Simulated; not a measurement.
# Effective band structure of EuZnGe, part 2 of 2

Aim: the bands of EuZnGe unfolded onto the small cell's zone, to see what the superstructure does to them. Spin–orbit coupling is left out of the bands unless a step names it.

DFT, LDA+U, plane-wave PAW, default files, scalar-relativistic (the session's first sound run).

So far: Set-up; Unfolding onto the small cell.

**2. Unfolding onto the small cell (continued)**

States with weight above 0.08 nearest the zero at Γ of the zone, within the window kept, -9.0 to 1.2 eV (levels that the program groups as degenerate share a row):

| E (eV) | weight, total | spin |
| --- | --- | --- |
| -1.81 | 1.00 | up |
| -0.46 | 1.90 | up |
| -0.29 | 1.89 | down |
| -0.11 | 0.93 | down |
| 0.06 | 0.95 | up |
| 0.30 | 0.95 | up |
| 0.71 | 0.13 | down |
| 0.75 | 0.89 | down |
| 1.01 | 0.13 | up |
| 1.10 | 0.91 | down |

States with weight above 0.08 nearest the zero at K of the zone, within the window kept, -9.0 to 1.2 eV (levels that the program groups as degenerate share a row):

| E (eV) | weight, total | spin |
| --- | --- | --- |
| -1.82 | 0.84 | up |
| -1.81 | 0.97 | up |
| -1.81 | 0.16 | up |
| -0.90 | 0.12 | up |
| -0.90 | 0.12 | up |
| -0.67 | 0.31 | down |
| 0.82 | 0.89 | up |
| 0.82 | 0.89 | up |
| 1.12 | 0.84 | down |
| 1.12 | 0.84 | down |

States with weight above 0.08 nearest the zero at A of the zone, within the window kept, -9.0 to 1.2 eV (levels that the program groups as degenerate share a row):

| E (eV) | weight, total | spin |
| --- | --- | --- |
| -2.00 | 0.91 | up |
| -1.92 | 1.00 | up |
| -1.82 | 1.97 | up |
| -1.81 | 1.00 | up |
| -0.46 | 0.10 | up |
| -0.29 | 0.11 | down |
| 0.71 | 1.87 | down |
| 0.75 | 0.11 | down |
| 1.01 | 1.87 | up |
| 1.10 | 0.09 | down |

The DOS rests on a finite mesh, so a small value at the Fermi level is uncertain. At the Fermi level the DOS is 1.10 states/eV a cell, and on the broadened curves Eu 5d holds 54 % of the total there.

**3. With PBEsol**

This step: DFT, PBEsol+U, plane-wave PAW, default files, scalar-relativistic.

The run is repeated with PBEsol on the same cell, to see how much the levels hang on the functional.

Input file input.yaml:

```yaml
crystal:
  lattice:
    - [4.2801082499, 0.0, 0.0]
    - [-2.140054125, 3.7066824754, 0.0]
    - [0.0, 0.0, 8.66232078]
  atoms:
    - { symbol: Eu, position: [0.0, 0.0, 0.0], spin: 7.0 }
    - { symbol: Eu, position: [0.0, 0.0, 0.5], spin: 7.0 }
    - { symbol: Ge, position: [0.3333333333, 0.6666666667, 0.75] }
    - { symbol: Ge, position: [0.6666666667, 0.3333333333, 0.25] }
    - { symbol: Zn, position: [0.3333333333, 0.6666666667, 0.25] }
    - { symbol: Zn, position: [0.6666666667, 0.3333333333, 0.75] }
magnetization:
  spin_polarized: true
kpoints:
  mp_grid: { grid: [12, 12, 4] }
scf:
  occupations: { method: fermi_dirac, width: 0.05 }
  n_extra_bands: 10
hamiltonian:
  xc: pbesol
  pseudopotentials: { kind: paw }
  hubbard: [{ species: Eu, l: f, u_eff: 6 }]
output:
  forces: true
  stress: true
  eigenstates:
    kpoints:
      - [0.0, 0.0, 0.0]
      - [0.05, 0.0, 0.0]
      - [0.1, 0.0, 0.0]
      - [0.15, 0.0, 0.0]
      - [0.2, 0.0, 0.0]
      - [0.25, 0.0, 0.0]
      # [... 29 more points ...]
      - [0.0, 0.0, -0.2]
      - [0.0, 0.0, -0.1]
    e_range: [-9.0, 4.0]
    unfold: { supercell_matrix: [[1, 0, 0], [0, 1, 0], [0, 0, 2]] }
```

The run is started by

```bash
$ dft run input.yaml --threads 4 --pin off --max-ram 10240MiB --backend cpu --events-out ev --progress --plain --runs-dir out
```

Wall time 60 s (4 threads of Arm Neoverse V2, shared host); peak memory 1.1 GiB; 3.7 min of CPU time.

Numbers from this step:

| Item | Value |
| --- | --- |
| free energy | -32400.5989 eV |
| energy at zero smearing | -32400.5935 eV |
| smearing term TS | 0.01080 eV |
| Fermi energy | 10.45 eV |
| absolute magnetization | 14.38 μB |
| site moments | 6.916, 6.916, -0.03842, -0.03842, -8.85e-4, -8.85e-4 μB |
| pressure | -0.3066 GPa |

A(k,E), total, spin up over k along the path and E. Zero: Fermi level.

Values in eV⁻¹, 12 rows by 16 columns, each cell a mean:
```
0.0 0.0 0.1 0.3 0.6 0.6 0.4 0.0 0.0 0.0 0.0 0.1 0.1 0.6 0.5 0.0
0.7 0.4 0.1 0.4 0.8 1.1 0.5 0.4 1.1 1.2 0.9 1.2 1.0 0.2 0.1 0.1
1.1 1.0 0.4 0.6 1.2 0.8 0.9 1.0 1.1 0.6 1.8 1.3 0.5 0.3 0.1 0.2
2.4 1.8 2.4 1.3 0.2 0.4 0.8 2.0 2.5 1.6 0.3 0.6 0.8 0.7 0.5 0.3
2.3 2.3 2.4 3.1 2.7 2.8 2.9 2.5 2.1 2.4 2.1 2.1 3.1 3.9 4.5 4.4
4.9 4.9 4.6 4.5 4.3 4.3 4.7 5.0 4.9 5.0 4.7 4.7 4.7 4.9 4.7 4.7
0.1 0.6 0.2 0.2 0.9 0.8 0.7 0.2 0.1 0.4 0.8 0.4 1.3 0.3 0.1 0.2
0.1 0.2 0.5 0.3 0.2 0.6 0.4 0.1 0.1 0.1 0.3 0.7 0.1 0.8 0.7 0.2
0.1 0.1 0.5 0.7 0.9 0.5 0.1 0.1 0.1 0.1 0.1 0.1 0.1 0.2 0.5 0.9
0.2 0.3 0.6 1.0 1.1 0.8 0.3 0.2 0.2 0.2 0.2 0.2 0.3 0.6 0.8 1.0
4.4 4.4 4.2 3.9 3.8 3.9 4.4 4.4 4.4 4.5 4.5 4.5 4.5 4.2 3.9 3.8
0.2 0.2 0.8 1.0 1.0 1.0 0.4 0.2 0.2 0.2 0.2 0.2 0.3 0.8 1.0 1.0
```
Columns: k along the path (Å⁻¹) from 0 to 4.38 (not evenly spaced); rows upwards: E (eV) from -8.7 to 3.13.

Peaks of A(k,E) at the labelled points: for each region the eleven nearest the zero at most, each over 6 % of that point's highest, and the highest may be left out; weight and spread sum the levels within three half widths or 0.3 eV, so near peaks share levels. Peaks of the spectral function, the first 40 of 62 rows:

| point | weight on | E (eV) | A (1/eV) | weight near the peak | rms spread of levels (eV) |
| --- | --- | --- | --- | --- | --- |
| Γ | total | -7.34 | 19.17 | 9.048 | 0.09 |
| Γ | total | -7.18 | 22.03 | 9.923 | 0.125 |
| Γ | total | -2.02 | 10.83 | 6.994 | 0.096 |
| Γ | total | -1.84 | 17.79 | 6.994 | 0.096 |
| Γ | total | -0.44 | 9.442 | 3.791 | 0.085 |
| Γ | total | -0.28 | 10.08 | 4.722 | 0.122 |
| Γ | total | 0.06 | 5.518 | 2.835 | 0.165 |
| Γ | total | 0.28 | 4.844 | 1.904 | 0.107 |
| Γ | total | 0.82 | 4.338 | 1.172 | 0.08 |
| Γ | total | 1.22 | 4.688 | 2.204 | 0.118 |
| Γ | total | 1.4 | 5.443 | 2.33 | 0.121 |
| M | total | -6.62 | 5.741 | 2.169 | 0.081 |
| M | total | -5.44 | 3.671 | 1.401 | 0.068 |
| M | total | -5.32 | 3.681 | 1.401 | 0.068 |
| M | total | -2.16 | 5.502 | 3.998 | 0.12 |
| M | total | -1.8 | 16.14 | 6.035 | 0.067 |
| M | total | -1.16 | 1.865 | 1.405 | 0.174 |
| M | total | -0.92 | 4.655 | 1.3 | 0.111 |
| M | total | -0.58 | 4.665 | 1.08 | 0.061 |
| M | total | -0.16 | 6.865 | 1.805 | 0.029 |
| M | total | 0.26 | 5.79 | 1.74 | 0.043 |
| K | total | -7.22 | 29.3 | 8.003 | 0.026 |
| K | total | -6.5 | 7.89 | 1.934 | 0.011 |
| K | total | -5 | 5.025 | 2.084 | 0.083 |
| K | total | -4.84 | 5.082 | 2.084 | 0.083 |
| K | total | -3.64 | 4.41 | 1.981 | 0.123 |
| K | total | -3.4 | 4.399 | 1.981 | 0.123 |
| K | total | -1.84 | 22.95 | 6.993 | 0.041 |
| K | total | 0.82 | 7.466 | 1.784 | 0 |
| K | total | 1.16 | 7.091 | 1.674 | 0 |
| K | total | 2.9 | 4.024 | 0.945 | 0 |
| A | total | -7.18 | 21.8 | 10.08 | 0.132 |
| A | total | -3.94 | 4.278 | 0.991 | 0 |
| A | total | -3.64 | 4.284 | 1.98 | 0.15 |
| A | total | -1.98 | 14.06 | 7.006 | 0.101 |
| A | total | -1.8 | 14.94 | 7.006 | 0.101 |
| A | total | 0.7 | 8.112 | 1.956 | 0.022 |
| A | total | 1.02 | 8.134 | 2.043 | 0.058 |
| A | total | 1.44 | 4.556 | 1.67 | 0.094 |
| A | total | 1.56 | 4.213 | 1.584 | 0.072 |

Levels are drawn here with a half width of 0.08 eV, so heights of A(k,E) don't compare between steps with other widths.

**4. Other settings: kpoints.mp_grid.shift = [0.5, 0.5, 0.5]**

This step: DFT, LDA+U, plane-wave PAW, default files, scalar-relativistic; changed: kpoints.mp_grid.shift = [0.5, 0.5, 0.5].

Some settings are changed to see whether the read-outs move.

input.yaml, the sections that differ from step 3:

```yaml
kpoints:
  mp_grid: { grid: [12, 12, 4], shift: [0.5, 0.5, 0.5] }
hamiltonian:
  xc: lda
  pseudopotentials: { kind: paw }
  hubbard: [{ species: Eu, l: f, u_eff: 6 }]
output:
  forces: true
  stress: true
  eigenstates:
    kpoints:
      - [0.0, 0.0, 0.0]
      - [0.125, 0.0, 0.0]
      - [0.25, 0.0, 0.0]
      - [0.375, 0.0, 0.0]
      - [0.5, 0.0, 0.0]
      - [0.4166665, 0.1666665, 0.0]
      - [0.333333, 0.333333, 0.0]
      - [0.24999975, 0.24999975, 0.0]
      - [0.1666665, 0.1666665, 0.0]
      - [0.08333325, 0.08333325, 0.0]
      - [0.0, 0.0, 0.25]
      - [0.0, 0.0, 0.5]
      - [0.0, 0.0, -0.25]
    e_range: [-9.0, 4.0]
    unfold: { supercell_matrix: [[1, 0, 0], [0, 1, 0], [0, 0, 2]] }
# crystal, magnetization, scf: as in step 3
```

Elapsed: 82 s, on 4 threads; peak memory 1.4 GiB; 5.1 min of CPU time.

This step gave:

```
free energy             : -32058.1925 eV
energy at zero smearing : -32058.1870 eV
smearing term TS        : 0.01097 eV
Fermi energy            : 10.31 eV
absolute magnetization  : 14.34 μB
site moments            : 6.914, 6.914, -0.03364, -0.03364, -6.10e-4, -6.10e-4 μB
symmetry operations     : 8
pressure                : -2.734 GPa
```

A(k,E), total, spin up over k along the path and E. Zero: Fermi level.

Values in eV⁻¹, 12 rows by 16 columns, each cell a mean:
```
0.9 0.8 0.4 0.2 0.9 0.8 1.1 0.9 1.0 0.7 2.2 1.1 0.8 0.1 0.1 0.2
2.4 1.6 1.6 1.8 0.6 0.5 0.6 1.9 2.0 1.9 0.4 0.8 0.5 0.6 0.3 0.2
1.7 1.4 1.7 1.3 0.5 0.6 1.4 1.5 1.8 0.5 0.3 0.9 1.4 1.0 1.6 2.0
5.9 6.3 6.0 6.1 6.7 6.7 6.3 6.1 5.7 6.2 5.8 5.6 6.4 8.1 8.0 7.2
2.1 2.1 1.9 2.0 1.6 1.4 2.1 2.3 2.2 2.4 1.9 2.2 1.9 1.7 1.5 1.9
0.2 0.6 0.5 0.2 0.6 0.9 1.0 0.2 0.2 0.4 0.8 0.7 1.6 0.2 0.2 0.2
0.1 0.1 0.3 0.2 0.2 0.4 0.2 0.1 0.1 0.1 0.5 0.7 0.2 0.8 0.3 0.1
0.1 0.1 0.6 0.6 1.0 1.0 0.2 0.1 0.1 0.1 0.1 0.1 0.1 0.5 0.9 1.1
0.1 0.1 0.1 0.6 0.3 0.2 0.1 0.1 0.1 0.1 0.1 0.1 0.1 0.2 0.3 0.2
0.7 0.8 1.1 1.6 1.5 1.5 1.0 0.8 0.7 0.6 0.7 0.8 1.0 1.3 1.4 1.5
4.7 4.7 4.4 4.1 4.1 4.1 4.5 4.7 4.8 4.9 4.8 4.7 4.6 4.2 4.1 4.1
0.2 0.2 0.5 1.1 1.1 1.1 0.3 0.2 0.2 0.2 0.2 0.2 0.3 0.7 1.0 1.1
```
Columns: k along the path (Å⁻¹) from 0 to 4.38 (not evenly spaced); rows upwards: E (eV) from -8.7 to 1.20.

Peaks of A(k,E) at the labelled points: for each region the eleven nearest the zero at most, each over 6 % of that point's highest, and the highest may be left out; weight and spread sum the levels within three half widths or 0.3 eV, so near peaks share levels. Peaks of the spectral function, the first 40 of 55 rows:

| point | weight on | E (eV) | A (1/eV) | weight near the peak | rms spread of levels (eV) |
| --- | --- | --- | --- | --- | --- |
| Γ | total | -7.46 | 16.92 | 9.05 | 0.091 |
| Γ | total | -7.32 | 18.95 | 9.919 | 0.126 |
| Γ | total | -1.9 | 15.5 | 6.994 | 0.096 |
| Γ | total | -0.46 | 8.192 | 3.793 | 0.086 |
| Γ | total | -0.32 | 8.74 | 4.726 | 0.131 |
| Γ | total | 0.02 | 5.189 | 2.826 | 0.167 |
| Γ | total | 0.26 | 4.191 | 1.893 | 0.122 |
| Γ | total | 0.72 | 3.933 | 1.141 | 0.083 |
| Γ | total | 1.08 | 4.367 | 2.207 | 0.107 |
| M | total | -7.34 | 24.59 | 7.999 | 0.023 |
| M | total | -6.86 | 5.377 | 2.163 | 0.082 |
| M | total | -6.74 | 5.245 | 2.163 | 0.082 |
| M | total | -5.46 | 3.404 | 1.41 | 0.062 |
| M | total | -5.4 | 3.405 | 1.41 | 0.062 |
| M | total | -1.88 | 14.49 | 6.035 | 0.066 |
| M | total | -0.94 | 3.979 | 1.29 | 0.116 |
| M | total | -0.62 | 4.103 | 1.08 | 0.051 |
| M | total | -0.18 | 5.819 | 1.796 | 0.036 |
| M | total | 0.16 | 5.335 | 1.75 | 0.041 |
| K | total | -7.34 | 24.27 | 8.003 | 0.025 |
| K | total | -6.6 | 6.526 | 1.931 | 0.014 |
| K | total | -5.04 | 4.393 | 2.087 | 0.081 |
| K | total | -4.92 | 4.452 | 2.087 | 0.081 |
| K | total | -3.64 | 3.821 | 1.981 | 0.113 |
| K | total | -3.42 | 3.842 | 1.981 | 0.113 |
| K | total | -1.9 | 19.66 | 6.994 | 0.039 |
| K | total | 0.8 | 6.217 | 3.452 | 0.153 |
| K | total | 1.1 | 5.952 | 1.68 | 0 |
| A | total | -7.46 | 16.91 | 8.95 | 0.09 |
| A | total | -7.32 | 18.79 | 10.08 | 0.133 |
| A | total | -3.94 | 3.607 | 1.98 | 0.135 |
| A | total | -3.66 | 3.624 | 1.98 | 0.135 |
| A | total | -2.02 | 12.69 | 7.006 | 0.1 |
| A | total | -1.86 | 13.13 | 7.006 | 0.1 |
| A | total | 0.68 | 7.076 | 2.922 | 0.14 |
| A | total | 0.98 | 7.219 | 2.154 | 0.084 |
| L | total | -6.86 | 5.21 | 1.837 | 0.081 |
| L | total | -5.46 | 1.561 | 0.59 | 0.062 |
| L | total | -5.4 | 1.557 | 0.59 | 0.062 |
| L | total | -4.64 | 2.985 | 1.557 | 0.12 |

Levels are drawn here with a half width of 0.1 eV, so heights of A(k,E) don't compare between steps with other widths.

The free energy moves by 0.4 meV an atom against the base run.

**5. Summary of results**

```json
{
  "least gap of the main run, on its meshes and path": "under 0.05 eV or none",
  "weight of the stored levels near the edges (6 eV each way at most) held by levels of under half a state": "3 %, in 2.3 levels a point",
  "strongest listed peak within 13 eV of the zero, at 1486.7 eV": "1.9 eV binding, mostly Eu 4f",
  "strongest listed peak within 13 eV of the zero, at 21.2 eV": "7.3 eV binding, mostly Zn 3d",
  "Eu 4f centre of the filled part": "-1.89 eV (7.0 states an atom)"
}
```

What this shows: In EuZnGe, 85 % of the unfolded weight of the stored levels near the edges (6 eV each way at most) lies in levels of weight 0.8 or more, which follow one band of the small cell, and 3 % in levels under 0.5 (counting the strongest levels, 40 or so a point); close or degenerate levels can share a band's weight without a visible splitting, and the cell has no clear gap on its mesh. At 21.2 eV the valence spectrum has its highest listed peaks within 10.8 eV at 0.8 eV (Eu 5d), 1.9 eV (mixed, Eu 4f leading) and 7.3 eV (Zn 3d). At 1486.7 eV the valence spectrum has its highest listed peaks within 13 eV at 1.9 eV (Eu 4f) and 7.3 eV (Zn 3d). The shell named is the one with most of the intensity, cross sections included, not always the one with most states there. The state is magnetic, reached from one typed start; no other magnetic start was tried. The structure comes from a computed Materials Project entry, not from a measurement. Band theory can't give the multiplets or the screened and unscreened peaks that open f shells show in photoemission, so the f part is a rough guide. Spin–orbit coupling is left out, which matters for the heavy atoms here. The small cell is a construct: the lattice that results if the sites told apart by the superstructure are taken as alike. No such crystal need exist. Point labels of the unfolded spectra are those of the small cell's ideal zone; band tables of other cells use their own zones, and a strained cell shifts the points a little. In an ordered cell, fractional weights come from the new period, which folds the small cell's bands onto each other and mixes them.

[Logs are printed without paths, hosts, clocks, repeated set-up lines and the standing remarks that a program may print on its own settings, such as how far it seeks lower states.]

[Hosts, paths, dates, database ids (printed as entryN), source tags and the programs' standing remarks are cut or masked in the printed files.]

[Maps of the electrostatic potential energy from the program leave out the sawtooth potential of an applied field or a dipole correction, so their vacuum need not be flat; work functions include it.]
